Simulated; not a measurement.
Records of electronic-structure calculations.

```json
{"subject": "Ta3N5 (Cmcm): spin-orbit coupling beyond the local functionals", "lattice_ang": [[1.9431, -5.1059, 0.0], [1.9431, 5.1059, 0.0], [0.0, 0.0, 10.2624]], "atoms": [["Ta", 0.8029, 0.1971, 0.25], ["Ta", 0.1971, 0.8029, 0.75], ["Ta", 0.8654, 0.1346, 0.5591], ["Ta", 0.1346, 0.8654, 0.0591], ["Ta", 0.1346, 0.8654, 0.4409], ["Ta", 0.8654, 0.1346, 0.9409], ["N", 0.2368, 0.7632, 0.25], ["N", 0.7632, 0.2368, 0.75], ["N", 0.953, 0.047, 0.1195], ["N", 0.047, 0.953, 0.6195], ["N", 0.047, 0.953, 0.8805], ["N", 0.953, 0.047, 0.3805], ["N", 0.6914, 0.3086, 0.0738], ["N", 0.3086, 0.6914, 0.5738], ["N", 0.3086, 0.6914, 0.9262], ["N", 0.6914, 0.3086, 0.4262]], "method": "DFT, HSE06 with spin-orbit coupling, plane waves, PAW (and 1 further level or step)", "program": "unnamed code", "settings_of_one_run": "cutoff 420 eV, 4×4×2 k-mesh, default PAW, PAW set soft 2", "cost": "2 runs, 4.1 min in all on 1 × NVIDIA H100 80GB HBM3 (shared by 6 runs) with 3 threads of AMD EPYC 7R13 (Zen 3), shared host (the runs of this entry)", "notes": "The cell and positions come from the Crystallography Open Database and are kept as given unless a step says otherwise.", "results": {"hse06": "2.21 eV", "hse06_soc": "2.22 eV"}}
```

[Paths, hosts, dates, memory and timing lines, banners, echoed tables and standing remarks are left out of the program output.]

[Logs are printed without paths, hosts, clocks, repeated set-up lines and the standing remarks that a program may print on its own settings, such as how far it seeks lower states.]

[Runs of the session that timed out or met a known fault of the program may be left out.]

[Cells called generated may have been cut or substituted from an entry of the Crystallography Open Database or the Materials Project.]

[Hosts, paths, dates, database ids (printed as entryN), source tags and the programs' standing remarks are cut or masked in the printed files.]
